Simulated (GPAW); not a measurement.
Planning a run of GPAW 26.7.0 on F (C2/c). The input:

```python
import json
import numpy as np
from gpaw.mpi import world
from ase import Atoms
from gpaw import GPAW, PW, FermiDirac

atoms = Atoms(['F', 'F', 'F', 'F'],
    cell=[[2.5563224246, -1.5840272486, 0.0000000000],
      [2.5563224246, 1.5840272486, 0.0000000000],
      [-0.5621106040, 0.0000000000, 6.5977088989]],
    scaled_positions=[[0.5958328800, 0.9153359700, 0.5979555000],
      [0.0846640300, 0.4041671200, 0.9020445000],
      [0.4041671200, 0.0846640300, 0.4020445000],
      [0.9153359700, 0.5958328800, 0.0979555000]],
    pbc=(True, True, True))
calc = GPAW(mode=PW(600),
    xc='LDA',
    kpts={'size': (8, 8, 4), 'gamma': True},
    occupations=FermiDirac(0.001),
    nbands=-8,
    convergence={'density': 1e-6, 'bands': -3},
    maxiter=100,
    txt='gs.txt')
atoms.calc = calc
res = {'energy': atoms.get_potential_energy()}
kpts = calc.get_ibz_k_points()
res['kpts'] = kpts
res['eigenvalues'] = [calc.get_eigenvalues(kpt=k) for k in range(len(kpts))]
res['n_electrons'] = calc.get_number_of_electrons()
calc.write('gs.gpw')

if world.rank == 0:
    with open('result.json', 'w') as f:
        json.dump(res, f, default=lambda x: x.tolist())
```

```sh
mpirun -n 4 gpaw python run.py
```

Q: Estimate wall time and host memory on 4 MPI ranks of Arm Neoverse V2, shared host.

It took 20 s; on shared hardware allow 10 s to 41 s. Peak host memory was 0.74 GiB.

[Paths, hosts, dates, memory and timing lines, banners, echoed tables and standing remarks are left out of the program output.]

[Logs are printed without paths, hosts, clocks, repeated set-up lines and the standing remarks that a program may print on its own settings, such as how far it seeks lower states.]

[Runs of the session that timed out or met a known fault of the program may be left out.]

[Hosts, paths, dates, database ids (printed as entryN), source tags and the programs' standing remarks are cut or masked in the printed files.]
